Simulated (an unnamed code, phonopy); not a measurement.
## Ta: static energy against volume, fitted and tested on a withheld row

System: Ta, 1 Ta in the cell, space group Im-3m. From the study “Grüneisen parameters and expansion of Ta (Im-3m)”.

Method: DFT PBEsol, scalar-relativistic, plane waves, PAW; PAW set soft_1 (unnamed code). Settings shared by all rows: cutoff 420 eV.

Computed values, one withheld:

| volume (Å³/atom) | static energy (meV/atom) |
| --- | --- |
| 17.142 | 10.90 |
| 17.407 | 2.67 |
| 17.672 | 0.00 |
| 17.938 | ? |
| 18.203 | 9.88 |
| 18.556 | 26.67 |

**Question.** Choose a law, fit it, and give the withheld static energy (volume = 17.938 Å³/atom).

**Law.** Energy against volume follows the Birch–Murnaghan form, which is a polynomial in the Eulerian strain: second order (which fixes B′ at 4), a parabola in t = (V/17.938)^(−2/3) − 1. In symbols, E = c0 + c1 t + c2 t², with static energy in meV/atom.

**Fit.** Least squares on 5 rows gives c0 = 2.5401, c1 = -510.548 and c2 = 25494.3.

| volume (Å³/atom) | t | computed | fit | computed − fit |
| --- | --- | --- | --- | --- |
| 17.142 | 0.030722 | 10.90 | 10.918 | -0.018 |
| 17.407 | 0.020235 | 2.67 | 2.648 | 0.022 |
| 17.672 | 0.01001 | 0.00 | -0.016 | 0.016 |
| 18.203 | -0.0097291 | 9.88 | 9.920 | -0.040 |
| 18.556 | -0.022328 | 26.67 | 26.650 | 0.020 |

The slope vanishes at t = 0.01001, so the minimum lies at V = 17.938 × (1 + t)^(−3/2) = 17.67 Å³/atom. There B = V d²E/dV² = (4/9)(1 + t)² (d²E/dt²) / V = 210 GPa.

**Prediction.** At volume = 17.938 Å³/atom, t = 0, so the law predicts 2.540 meV/atom. The computed value is 2.52 meV/atom, 0.020 below the prediction. The row lies between fitted rows, so this is an interpolation. The miss is about equal to the rms residual of the fit, 0.025.

Measured cost of this study's runs, whether or not they are used above (unnamed code, PBEsol, Ta, 1 atom, cutoff 420 eV), all on 8 threads of Arm Neoverse V1, shared host:

| run | k-mesh | q-mesh | runs | wall time |
| --- | --- | --- | --- | --- |
| SCF | 8×8×8 | – | 1 | 0.3 s |
| cell relaxation | 18×18×18 | – | 1 | 2.1 s |
| cell relaxation | 20×20×20 | – | 1 | 2.1 s |
| DFPT phonons | 20×20×20 | 4×4×4 | 6 | 70 to 73 s each |
| SCF | 20×20×20 | – | 5 | 0.65 to 0.7 s each |

[Hosts, paths, dates, database ids (printed as entryN), source tags and the programs' standing remarks are cut or masked in the printed files.]

[A step with changed settings may run another functional than the one named; its input shows which.]
